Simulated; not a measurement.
## V_Mg in MgSc2S4 (Fd-3m), charge +1

Aim: the structure, spin and electronic states of V_Mg in MgSc2S4 (Fd-3m) with charge +1. The model is a cell of 56 host atoms with 1 Mg taken out.

Method: plane-wave PAW DFT, PBEsol; relaxation and single points of a defect supercell at fixed charge in a uniform background.

**1. Set-up**

The cell holds 55 atoms: 7 Mg, 16 Sc and 32 S. Cell: a = 10.581 Å, b = 10.581 Å, c = 10.581 Å, α = 90.0°, β = 90.0°, γ = 90.0°. It derives from MgSc2S4 (space group Fd-3m). Nearest the centre at fractional (0.250, 0.750, 0.750): S25 at 2.44 Å, S41 at 2.44 Å, S37 at 2.44 Å, S53 at 2.44 Å, Sc20 at 4.39 Å, Sc11 at 4.39 Å, Sc17 at 4.39 Å, Sc12 at 4.39 Å. The cell carries charge +1.

Screening for the image-charge correction: ε∞ = 6.61, ε0 = 15.67, from a response run on this crystal (DFPT, PBEsol) at that run's own cell.

The cell's shortest repeat is 10.6 Å.

The run is spin-polarised, with the moment locked to 1 μB.

**2. Relaxing the atoms, PBEsol**

Random displacements of about 0.05 Å break the site symmetry at the start, so that the relaxation can reach a distorted minimum if there is one. Forces are taken at one point at (¼, ¼, ¼). The cell holds 1 electron fewer than the neutral one, with a uniform background that keeps it neutral on the whole. The electron count is odd, so at least one spin is unpaired; this run locks the moment at 1 μB.

Input file qp1_M1.relax/input.yaml:

```yaml
crystal:
  lattice:
    - [10.58071308, 0.0, 0.0]
    - [0.0, 10.58071308, 0.0]
    - [0.0, 0.0, 10.58071308]
  atoms:
    - { symbol: Mg, position: [0.0, 0.0, 0.0] }
    - { symbol: Mg, position: [0.0, 0.5, 0.5] }
    - { symbol: Mg, position: [0.5, 0.0, 0.5] }
    - { symbol: Mg, position: [0.5, 0.5, 0.0] }
    - { symbol: Mg, position: [0.25, 0.25, 0.25] }
    - { symbol: Mg, position: [0.75, 0.25, 0.75] }
    - { symbol: Mg, position: [0.75, 0.75, 0.25] }
    - { symbol: Sc, position: [0.125, 0.125, 0.625] }
    - { symbol: Sc, position: [0.125, 0.625, 0.125] }
    - { symbol: Sc, position: [0.625, 0.125, 0.125] }
    - { symbol: Sc, position: [0.625, 0.625, 0.625] }
    - { symbol: Sc, position: [0.375, 0.375, 0.625] }
    - { symbol: Sc, position: [0.375, 0.875, 0.125] }
    - { symbol: Sc, position: [0.875, 0.375, 0.125] }
    - { symbol: Sc, position: [0.875, 0.875, 0.625] }
    - { symbol: Sc, position: [0.375, 0.125, 0.875] }
    - { symbol: Sc, position: [0.375, 0.625, 0.375] }
    - { symbol: Sc, position: [0.875, 0.125, 0.375] }
    - { symbol: Sc, position: [0.875, 0.625, 0.875] }
    - { symbol: Sc, position: [0.125, 0.375, 0.875] }
    - { symbol: Sc, position: [0.125, 0.875, 0.375] }
    - { symbol: Sc, position: [0.625, 0.375, 0.375] }
    - { symbol: Sc, position: [0.625, 0.875, 0.875] }
    - { symbol: S, position: [0.38308278, 0.11691722, 0.11691722] }
    - { symbol: S, position: [0.38308278, 0.61691722, 0.61691722] }
    - { symbol: S, position: [0.88308278, 0.11691722, 0.61691722] }
    - { symbol: S, position: [0.88308278, 0.61691722, 0.11691722] }
    - { symbol: S, position: [0.36691722, 0.36691722, 0.86691722] }
    - { symbol: S, position: [0.36691722, 0.86691722, 0.36691722] }
    - { symbol: S, position: [0.86691722, 0.36691722, 0.36691722] }
    - { symbol: S, position: [0.86691722, 0.86691722, 0.86691722] }
    - { symbol: S, position: [0.36691722, 0.13308278, 0.63308278] }
    - { symbol: S, position: [0.36691722, 0.63308278, 0.13308278] }
    - { symbol: S, position: [0.86691722, 0.13308278, 0.13308278] }
    - { symbol: S, position: [0.86691722, 0.63308278, 0.63308278] }
    - { symbol: S, position: [0.11691722, 0.11691722, 0.38308278] }
    - { symbol: S, position: [0.11691722, 0.61691722, 0.88308278] }
    - { symbol: S, position: [0.61691722, 0.11691722, 0.88308278] }
    - { symbol: S, position: [0.61691722, 0.61691722, 0.38308278] }
    - { symbol: S, position: [0.38308278, 0.38308278, 0.38308278] }
    - { symbol: S, position: [0.38308278, 0.88308278, 0.88308278] }
    - { symbol: S, position: [0.88308278, 0.38308278, 0.88308278] }
    - { symbol: S, position: [0.88308278, 0.88308278, 0.38308278] }
    - { symbol: S, position: [0.13308278, 0.36691722, 0.63308278] }
    - { symbol: S, position: [0.13308278, 0.86691722, 0.13308278] }
    - { symbol: S, position: [0.63308278, 0.36691722, 0.13308278] }
    - { symbol: S, position: [0.63308278, 0.86691722, 0.63308278] }
    - { symbol: S, position: [0.13308278, 0.13308278, 0.86691722] }
    - { symbol: S, position: [0.13308278, 0.63308278, 0.36691722] }
    - { symbol: S, position: [0.63308278, 0.13308278, 0.36691722] }
    - { symbol: S, position: [0.63308278, 0.63308278, 0.86691722] }
    - { symbol: S, position: [0.11691722, 0.38308278, 0.11691722] }
    - { symbol: S, position: [0.11691722, 0.88308278, 0.61691722] }
    - { symbol: S, position: [0.61691722, 0.38308278, 0.61691722] }
    - { symbol: S, position: [0.61691722, 0.88308278, 0.11691722] }
  host:
    repeats: [1, 1, 1]
    atoms:
      - { symbol: Mg, position: [0.0, 0.0, 0.0] }
      - { symbol: Mg, position: [0.0, 0.5, 0.5] }
      # ... 54 more atoms of the perfect host
total_charge: 1
basis:
  ecutwfc: 420
  xc_grid: 2
hamiltonian:
  xc: pbesol
kpoints:
  mp_grid: { grid: [1, 1, 1], shift: [0.25, 0.25, 0.25] }
magnetization:
  spin_polarized: true
  initial_magnetization: 1
  spin_locking: { lock_magnetization: hard }
scf:
  occupations: { method: fixed }
  max_iter: 80
output:
  forces: true
  charged_corrections:
    epsilon: 6.61
    static_epsilon: 15.67
    defect_position: [0.25, 0.75, 0.75]
relax:
  f_tol: 0.02
  max_steps: 80
  random_displacement: { amplitude: 0.05, seed: 8259 }
checkpoint:
  write: "../qp1_M1.relax.run"
  compress: false
  write_wavefunctions: true
  write_every: 100000
```

On the command line:

```
> dft run input.yaml --threads 4 --pin off --max-ram 14131MiB --backend cpu --events-out ev --progress --plain --runs-dir out
```

Numbers of over 12 decimals in the logs are rounded to 6 here.

The log of the run:

```text
[... repeated set-up lines and file paths are left out, and long positions are rounded to six places ...]
Engine: dft, aarch64-unknown-linux-gnu
Pseudopotentials: kind: paw
Pseudopotential: Mg, paw, valence charge 10, recommended cutoff 420 eV (normal), Mg.paw
Pseudopotential: Sc, paw, valence charge 11, recommended cutoff 420 eV (normal), Sc.paw
Pseudopotential: S, paw, valence charge 6, recommended cutoff 420 eV (normal), S.paw
Functional definition: PBEsol
  exchange = pbesol_x
  correlation = pbesol_c
Crystal: 55 atoms, lattice volume = 1184.527 Å³
Basis set: ecut = 420 eV, 23031 PW (Γ), exchange–correlation on 144×144×144 points (8 copies of the dense FFT grid, shifted against one another)
Bands: 274, of which v1, the nominal top of the filled ones, is band 219 counted from 1 (218 counted from 0)
Symmetry: 1 space group operations
k-points: 1
Non-local potential: Mg, projectors of the file, l = 0: 3, l = 1: 2, l = 2: 1
Non-local potential: Sc, projectors of the file, l = 0: 3, l = 1: 2, l = 2: 3, l = 3: 1
Non-local potential: S, projectors of the file, l = 0: 2, l = 1: 2, l = 2: 2
PAW form: soft (Blöchl's): semilocal exchange-correlation on the pseudo side does not see the compensation charge
PAW frozen core: Mg, regenerated for the run's functional, and the local potential with it (the file was generated under x = pbe(κ = 0.804, μ = 0.219515), c = pbe(β = 0.066725))
PAW frozen core: Sc, regenerated for the run's functional, and the local potential with it (the file was generated under x = pbe(κ = 0.804, μ = 0.219515), c = pbe(β = 0.066725))
PAW frozen core: S, regenerated for the run's functional, and the local potential with it (the file was generated under x = pbe(κ = 0.804, μ = 0.219515), c = pbe(β = 0.066725))
PAW one-centre angular grid: Mg, 110 points (default); XC on 64 Gauss nodes
PAW one-centre angular grid: Sc, 590 points (default); XC on 64 Gauss nodes
PAW one-centre angular grid: S, 110 points (default); XC on 64 Gauss nodes
Initial density: superposition of atomic densities (chi_scale 0.1, normalization cell, long waves kept (reshape's long-wave potential 0.15 eV rms))
Starting moments: Σ|m| = 1 μB on 55 of 55 sites
Initial wavefunctions: pseudopotential atomic-orbital guess
Functional: x = pbesol(κ = 0.804, μ = 0.123457), c = pbesol(β = 0.046)
SCF iter   1: F=—  HF=-75595.508935 eV  |F-HF|=—  |Δ(HF+E_count)|=         —  Δρ=2.28e-2 (↑2.16e-2 ↓2.28e-2)  dr2=5.77e1  dr2_m=2.27e-2  M=1.000 μB ∫|m|=1.010 μB  β_m=0.30  ethr=3.10e-3  ⟨swp⟩=4.0  Hψ=1658  notcnv=0  defer=102
preconditioner: auto → Resta (q_TF=auto, 2.311 Å⁻¹)  ε∞=7.3  [insulator: Δε(μ)=0.043 eV  Ē_g=6.844 eV  n_scr=250 (ndim 8)  ℏωp=17.2 eV  f_vac=0.005  ε∞_Penn≈7.3]
spin=Collinear: Resta preconditioning applied to the charge; magnetization (m = ρ↑ − ρ↓) channel mixes plain (no charge-response kernel on spin).
SCF iter   2: F=—  HF=-75588.290643 eV  |F-HF|=—  |Δ(HF+E_count)|=    7.22e0  Δρ=1.32e-2 (↑1.28e-2 ↓1.32e-2)  dr2=1.79e1  dr2_m=1.22e-2  M=1.000 μB ∫|m|=1.019 μB  β_m=0.45  ethr=3.10e-3  ⟨swp⟩=3.0  Hψ=772  notcnv=0  defer=107
SCF iter   3: F=—  HF=-75585.321535 eV  |F-HF|=—  |Δ(HF+E_count)|=    2.97e0  Δρ=6.74e-3 (↑6.72e-3 ↓6.74e-3)  dr2=5.26e0  dr2_m=1.38e-2  M=1.000 μB ∫|m|=1.046 μB  β_m=0.50  ethr=3.10e-3  ⟨swp⟩=2.5  Hψ=642  notcnv=0  defer=105
SCF iter   4: F=—  HF=-75584.804565 eV  |F-HF|=—  |Δ(HF+E_count)|=   5.17e-1  Δρ=3.30e-3 (↑3.28e-3 ↓3.30e-3)  dr2=1.16e0  dr2_m=5.48e-3  M=1.000 μB ∫|m|=1.069 μB  β_m=0.52  ethr=1.20e-3  ⟨swp⟩=2.5  Hψ=621  notcnv=0  defer=105
SCF iter   5: F=—  HF=-75584.727705 eV  |F-HF|=—  |Δ(HF+E_count)|=   7.69e-2  Δρ=1.94e-3 (↑1.94e-3 ↓1.59e-3)  dr2=2.49e-1  dr2_m=3.62e-3  M=1.000 μB ∫|m|=1.089 μB  β_m=0.58  ethr=2.66e-4  ⟨swp⟩=2.5  Hψ=782  notcnv=0  defer=107
SCF iter   6: F=—  HF=-75584.737455 eV  |F-HF|=—  |Δ(HF+E_count)|=   9.75e-3  Δρ=1.57e-3 (↑1.57e-3 ↓9.70e-4)  dr2=1.42e-1  dr2_m=3.96e-3  M=1.000 μB ∫|m|=1.086 μB  β_m=0.61  ethr=5.69e-5  ⟨swp⟩=3.0  Hψ=645  notcnv=0  defer=107
SCF iter   7: F=—  HF=-75584.757710 eV  |F-HF|=—  |Δ(HF+E_count)|=   2.03e-2  Δρ=1.31e-3 (↑1.31e-3 ↓5.30e-4)  dr2=6.06e-2  dr2_m=3.97e-3  M=1.000 μB ∫|m|=1.094 μB  β_m=0.61  ethr=3.24e-5  ⟨swp⟩=3.0  Hψ=646  notcnv=0  defer=107
SCF iter   8: F=—  HF=-75584.761873 eV  |F-HF|=—  |Δ(HF+E_count)|=   4.16e-3  Δρ=6.46e-4 (↑6.46e-4 ↓3.63e-4)  dr2=1.88e-2  dr2_m=1.11e-3  M=1.000 μB ∫|m|=1.095 μB  β_m=0.77  ethr=1.39e-5  ⟨swp⟩=1.5  Hψ=448  notcnv=0  defer=107
SCF iter   9: F=—  HF=-75584.764934 eV  |F-HF|=—  |Δ(HF+E_count)|=   3.06e-3  Δρ=1.62e-4 (↑1.62e-4 ↓1.19e-4)  dr2=1.66e-3  dr2_m=3.62e-5  M=1.000 μB ∫|m|=1.093 μB  β_m=0.73  ethr=4.29e-6  ⟨swp⟩=2.5  Hψ=647  notcnv=0  defer=107
SCF iter  10: F=—  HF=-75584.766416 eV  |F-HF|=—  |Δ(HF+E_count)|=   1.48e-3  Δρ=2.19e-4 (↑2.19e-4 ↓9.82e-5)  dr2=1.70e-3  dr2_m=1.23e-4  M=1.000 μB ∫|m|=1.097 μB  β_m=0.73  ethr=3.80e-7  ⟨swp⟩=2.0  Hψ=745  notcnv=0  defer=107
SCF iter  11: F=—  HF=-75584.766444 eV  |F-HF|=—  |Δ(HF+E_count)|=   2.80e-5  Δρ=4.12e-5 (↑4.12e-5 ↓3.00e-5)  dr2=5.89e-5  dr2_m=8.23e-6  M=1.000 μB ∫|m|=1.099 μB  β_m=0.77  ethr=3.80e-7  ⟨swp⟩=2.0  Hψ=546  notcnv=0  defer=107
SCF iter  12: F=—  HF=-75584.766486 eV  |F-HF|=—  |Δ(HF+E_count)|=   4.13e-5  Δρ=3.63e-5 (↑3.63e-5 ↓2.74e-5)  dr2=7.01e-5  dr2_m=4.71e-6  M=1.000 μB ∫|m|=1.100 μB  β_m=0.77  ethr=1.35e-8  ⟨swp⟩=2.0  Hψ=671  notcnv=0  defer=107
SCF iter  13: F=—  HF=-75584.766487 eV  |F-HF|=—  |Δ(HF+E_count)|=   1.22e-6  Δρ=1.11e-5 (↑1.11e-5 ↓8.80e-6)  dr2=3.17e-6  dr2_m=7.05e-7  M=1.000 μB ∫|m|=1.101 μB  β_m=0.81  ethr=2.29e-9  ⟨swp⟩=2.0  Hψ=1547  notcnv=0
SCF iter  14: F=—  HF=-75584.766489 eV  |F-HF|=—  |Δ(HF+E_count)|=   1.76e-6  Δρ=1.28e-5 (↑1.28e-5 ↓5.67e-6)  dr2=2.58e-6  dr2_m=6.33e-7  M=1.000 μB ∫|m|=1.101 μB  β_m=0.91  ethr=7.26e-10  ⟨swp⟩=3.0  Hψ=1208  notcnv=0
SCF iter  15: F=—  HF=-75584.766489 eV  |F-HF|=—  |Δ(HF+E_count)|=   7.92e-7  Δρ=1.01e-5 (↑1.01e-5 ↓4.79e-6)  dr2=2.05e-6  dr2_m=3.96e-7  M=1.000 μB ∫|m|=1.101 μB  β_m=0.95  ethr=5.91e-10  ⟨swp⟩=3.0  Hψ=1123  notcnv=0
SCF iter  16: F=—  HF=-75584.766490 eV  |F-HF|=—  |Δ(HF+E_count)|=   4.43e-7  Δρ=7.48e-6 (↑7.48e-6 ↓2.60e-6)  dr2=8.06e-7  dr2_m=2.07e-7  M=1.000 μB ∫|m|=1.101 μB  β_m=0.98  ethr=4.69e-10  ⟨swp⟩=3.0  Hψ=1183  notcnv=0
SCF iter  17: F=—  HF=-75584.766490 eV  |F-HF|=—  |Δ(HF+E_count)|=   2.72e-7  Δρ=6.57e-6 (↑6.57e-6 ↓1.52e-6)  dr2=6.36e-7  dr2_m=1.37e-7  M=1.000 μB ∫|m|=1.101 μB  β_m=0.99  ethr=1.85e-10  ⟨swp⟩=3.0  Hψ=1206  notcnv=0
[...]
relax step   4: F+E_penalty+E_count = -75585.35498247 eV  Δ(F+E_penalty+E_count) = +8.357e-3 eV  max|allowed force component| = 1.425e-1 eV/Å  Δτ_max = 0.0293 Å  (9 SCF iters, dr2 threshold 2.21e-6 eV, rejected (line search))
relax step   5: F+E_penalty+E_count = -75585.36914649 eV  Δ(F+E_penalty+E_count) = -5.807e-3 eV  max|allowed force component| = 4.005e-2 eV/Å  Δτ_max = 0.0147 Å  (11 SCF iters, accepted)
relax step   6: F+E_penalty+E_count = -75585.36945410 eV  Δ(F+E_penalty+E_count) = -3.076e-4 eV  max|allowed force component| = 2.987e-2 eV/Å  Δτ_max = 0.0130 Å  (8 SCF iters, accepted)
SCF iter   1: F=—  HF=-75585.369532 eV  |F-HF|=—  |Δ(HF+E_count)|=         —  Δρ=1.75e-4 (↑1.59e-4 ↓1.75e-4)  dr2=3.05e-3  dr2_m=1.19e-5  M=1.000 μB ∫|m|=1.116 μB  β_m=0.30  ethr=7.70e-6  ⟨swp⟩=4.5  Hψ=940  notcnv=0  defer=107
SCF iter   2: F=—  HF=-75585.369211 eV  |F-HF|=—  |Δ(HF+E_count)|=   3.21e-4  Δρ=9.18e-5 (↑8.47e-5 ↓9.18e-5)  dr2=3.66e-4  dr2_m=2.10e-6  M=1.000 μB ∫|m|=1.116 μB  β_m=0.37  ethr=6.97e-7  ⟨swp⟩=2.0  Hψ=586  notcnv=0  defer=104
SCF iter   3: F=—  HF=-75585.369167 eV  |F-HF|=—  |Δ(HF+E_count)|=   4.39e-5  Δρ=4.85e-5 (↑4.64e-5 ↓4.85e-5)  dr2=7.51e-5  dr2_m=3.79e-7  M=1.000 μB ∫|m|=1.116 μB  β_m=0.53  ethr=8.37e-8  ⟨swp⟩=2.0  Hψ=643  notcnv=0  defer=96
SCF iter   4: F=—  HF=-75585.370069 eV  |F-HF|=—  |Δ(HF+E_count)|=   9.01e-4  Δρ=1.07e-5 (↑1.04e-5 ↓1.07e-5)  dr2=4.49e-6  dr2_m=5.30e-8  M=1.000 μB ∫|m|=1.116 μB  β_m=0.59  ethr=1.72e-8  ⟨swp⟩=2.0  Hψ=649  notcnv=0  defer=96
SCF iter   5: F=—  HF=-75585.370069 eV  |F-HF|=—  |Δ(HF+E_count)|=   5.18e-7  Δρ=4.05e-6 (↑4.05e-6 ↓3.39e-6)  dr2=8.75e-7  dr2_m=1.50e-8  M=1.000 μB ∫|m|=1.116 μB  β_m=0.70  ethr=1.03e-9  ⟨swp⟩=2.0  Hψ=633  notcnv=0  defer=96
SCF iter   6: F=—  HF=-75585.370069 eV  |F-HF|=—  |Δ(HF+E_count)|=   1.70e-7  Δρ=3.06e-6 (↑3.06e-6 ↓1.77e-6)  dr2=5.02e-7  dr2_m=1.71e-8  M=1.000 μB ∫|m|=1.116 μB  β_m=0.64  ethr=2.00e-10  ⟨swp⟩=2.0  Hψ=649  notcnv=0  defer=96
iter 7 did not close the SCF: its close was put off for a magnetic moment that had not settled (scf_convergence_deferred on its scf_iter line)
SCF iter   7: F=-75585.370069 eV  HF=-75585.370069 eV  |F-HF|=1.68e-8  |Δ(HF+E_count)|=   1.12e-8  Δρ=1.05e-6 (↑1.05e-6 ↓7.91e-7)  dr2=6.76e-8  dr2_m=1.57e-9  M=1.000 μB ∫|m|=1.116 μB  β_m=0.69  ethr=2.29e-11  ⟨swp⟩=2.0  Hψ=1397  notcnv=0
SCF iter   8: F=-75585.370069 eV  HF=-75585.370069 eV  |F-HF|=2.30e-9  |Δ(HF+E_count)|=   1.22e-8  Δρ=3.15e-7 (↑3.04e-7 ↓3.15e-7)  dr2=7.95e-9  dr2_m=6.58e-11  M=1.000 μB ∫|m|=1.116 μB  ethr=1.55e-11  ⟨swp⟩=2.0  Hψ=1386  notcnv=0
SCF 7 converged in 8 iterations: F = -75585.370069 eV  dr2 = 7.95e-9
relax step   7: F+E_penalty+E_count = -75585.37006940 eV  Δ(F+E_penalty+E_count) = -6.153e-4 eV  max|allowed force component| = 4.474e-3 eV/Å  Δτ_max = 0.0052 Å  (8 SCF iters, accepted)
NSCF: frozen V_eff on 1 k-points
the band table was solved once a step of the walk had ended and its energy, with any forces and stress, was formed, with the checks that follow a solve (2382 applications of the Hamiltonian). They found nothing against the state; [...]
SCF converged after 8 iterations
Stability checked in part: among states of this total moment the steps that led to this state did not find it unstable. No probe was made; neither looks for a lower state of another moment (fixed_total_moment; see scf.lower_state_search)
Magnetization: 1.0000 μB (219.0000 up, 218.0000 down)
Absolute magnetization: 1.1187 μB (∫|ρ↑−ρ↓|, with the PAW one-centre terms)
Spin contamination: 0.0010 ħ² per cell (⟨S²⟩ above its minimum at these occupations)
Per-site moments (μB) at R_I (Å): [(0.000483273, 1.003819), (0.000479254, 1.003038), (0.000861412, 1.003665), [... 52 left out ...]
Free energy (F): -75585.370069 eV
Harris-Foulkes:  -75585.370069 eV  (|F-HF|=2.30e-9)
Internal energy: -75585.370069 eV  (E = F + TS)
E sigma→0 (E₀):  -75585.370069 eV
Fermi energy:    5.575893 (↑ 5.575893, ↓ 5.383881) eV
--- Per-component energies (eV) ---
  E_band       = -5573.712538
  E_kinetic    = 8139.881729
  E_local      = -32667.229907  (includes V_loc(G=0)·N_el)
  E_nonlocal   = 2878.400187
  E_hartree    = 11696.200860
  E_xc         = -4951.775864
  E_vxc        = -5141.433020  (∫ρ·V_xc dr)
  E_paw        = -35558.692285  (= ΣΔE_a)
  E_vpaw       = -2175.733332  (= ΣTr[D̂ρ^β])
  E_aug_tail   = 0.000197  (compensation charges beyond the density's cutoff)
  E_ewald      = -25126.613801
  E_core_change = 4.458814  (= ΣΔE_core)
  E_smearing   = -0.000000  (= −TS)
  E_closure    = 0.000000  (closes the sum)
  E_deformation_potential = 13.295439  (in the stress; not in F)
  Σ components = -75585.370069   (vs F -75585.370069, Δ=0.00e0)
--- Forces (eV/Å), atoms counted from 1 ---
  atom   1  Mg    -0.00049827    -0.00106051    -0.00013977
  atom   2  Mg    -0.00068172    -0.00001779    -0.00093524
  [... 5 atoms left out ...]
  atom   8  Sc    -0.00163883     0.00154728     0.00106386
  [... 3 atoms left out ...]
  atom  12  Sc    -0.00058552    -0.00062036     0.00159515
  atom  13  Sc    -0.00025402    -0.00081958    -0.00014126
  [... 1 atom left out ...]
  atom  15  Sc     0.00212248    -0.00106368     0.00068995
  [... 3 atoms left out ...]
  atom  19  Sc    -0.00076645     0.00138959     0.00154859
  atom  20  Sc     0.00047569     0.00132957    -0.00086362
  [... 4 atoms left out ...]
  atom  25  S      0.00062461    -0.00024753     0.00108991
  [... 11 atoms left out ...]
  atom  37  S     -0.00056106     0.00057818    -0.00002421
  [... 3 atoms left out ...]
  atom  41  S     -0.00143644    -0.00039560    -0.00112655
  [... 11 atoms left out ...]
  atom  53  S      0.00098337     0.00018789    -0.00051246
  [... 2 atoms left out ...]
  max |Σ_I F_I| component: 1.98e-5 eV/Å
--- Charged-cell corrections in eV (Makov–Payne, q = +1.000 e, ε = 15.670) ---
  F (periodic)     = -75585.370069  (uncorrected; the corrections below are reported, never added to it)
  E_corr1          = +0.123209  (monopole, q²α_M/2εL)
  F Makov-Payne    = -75585.246860  (F + E_corr1; no measured alignment; for a localised charge, not one spread in a band: unchecked)
  no potential alignment in this run, which stands beside a crystal: run the host's input off dft write-host-input, and read the two finished runs by dft place-levels (neither reads a slab, a wire or a sheet, whose cell leaves a vacuum)
--- Band table (eV) ---
  k-point 0 ↑: bands = ["-68.6961", "-68.6952", "-68.6844", "-68.6809", [... 266 left out ...] "9.8296", "9.8334", "9.8355", "9.8952"]
  k-point 0 ↓: bands = ["-68.6961", "-68.6951", "-68.6842", "-68.6809", [... 266 left out ...] "9.8328", "9.8380", "9.8407", "9.8983"]
--- Relaxed structure (7 steps of the walk, 6 accepted, 0 SCFs on fresh bases) ---
  F+E_penalty+E_count = -75585.37006940 eV   max|allowed force component| = 4.474e-3 eV/Å
  atoms:
    - { symbol: Mg, position: [0.001698, -0.002024, -0.002010] }
    - { symbol: Mg, position: [0.002441, 0.502744, 0.502989] }
    [... 5 atoms left out ...]
    - { symbol: Sc, position: [0.125968, 0.119285, 0.625862] }
    [... 3 atoms left out ...]
    - { symbol: Sc, position: [0.373946, 0.379936, 0.625834] }
    - { symbol: Sc, position: [0.374666, 0.875019, 0.117970] }
    [... 1 atom left out ...]
    - { symbol: Sc, position: [0.879374, 0.874419, 0.625778] }
    [... 3 atoms left out ...]
    - { symbol: Sc, position: [0.878394, 0.625467, 0.874197] }
    - { symbol: Sc, position: [0.125151, 0.378470, 0.874417] }
    [... 4 atoms left out ...]
    - { symbol: S, position: [0.381447, 0.617456, 0.617098] }
    [... 11 atoms left out ...]
    - { symbol: S, position: [0.115927, 0.616010, 0.882877] }
    [... 3 atoms left out ...]
    - { symbol: S, position: [0.381555, 0.881756, 0.881441] }
    [... 11 atoms left out ...]
    - { symbol: S, position: [0.116912, 0.881858, 0.617171] }
    [... 2 atoms left out ...]
```

Elapsed: 3.8 min, on 4 threads of Arm Neoverse V2, shared host; peak memory 3.4 GiB.

Step by step:

```
step  energy less that of the first step (eV)  largest force component (eV/Å)
   1                                   0.0000                          0.7839
   2                                  -0.4937                          0.3310
   3                                  -0.5968                          0.1247
   4                                  -0.5885                          0.1425
   5                                  -0.6027                          0.0400
   6                                  -0.6030                          0.0299
   7                                  -0.6036                          0.0045
```

Relaxation step 4 was tried and not accepted.

The atoms that moved most (Å, from the sites as typed, ahead of the random displacement, the mean shift of all atoms taken out):

```
atom      dx      dy      dz  length
Sc13   0.000   0.000  -0.074   0.074
Sc16   0.004  -0.070  -0.004   0.071
Sc23  -0.070   0.003  -0.002   0.070
Sc11  -0.061   0.014   0.010   0.064
 Sc8   0.013  -0.060   0.009   0.062
Sc12  -0.008   0.052   0.009   0.054
 Sc9   0.011   0.011  -0.051   0.053
 Mg2   0.029   0.029   0.032   0.052
```

The largest force component ends at 0.0045 eV/Å, within the tolerance of 0.02 eV/Å. The energy fell by 0.60 eV, counted from the randomly displaced start.

The atoms nearest to the centre after the run:

```
atom  distance (Å)
 S41         2.411
 S25         2.425
 S53         2.430
 S37         2.449
Sc13         4.318
Sc23         4.321
Sc11         4.321
Sc16         4.322
 Sc8         4.326
Sc12         4.333
 Sc9         4.335
Sc17         4.338
Sc21         4.339
Sc15         4.340
Sc19         4.350
Sc20         4.351
```

(Part 1 of 2 ends here.)

[Logs are printed without paths, hosts, clocks, repeated set-up lines and the standing remarks that a program may print on its own settings, such as how far it seeks lower states.]

[Hosts, paths, dates, database ids (printed as entryN), source tags and the programs' standing remarks are cut or masked in the printed files.]

[A defect's name tells the site on which it was built; relaxed atoms can leave that site.]

[For some hosts the program warned that the k-mesh of the response run may be too coarse for force constants and the static dielectric constant; such warnings are not shown here.]
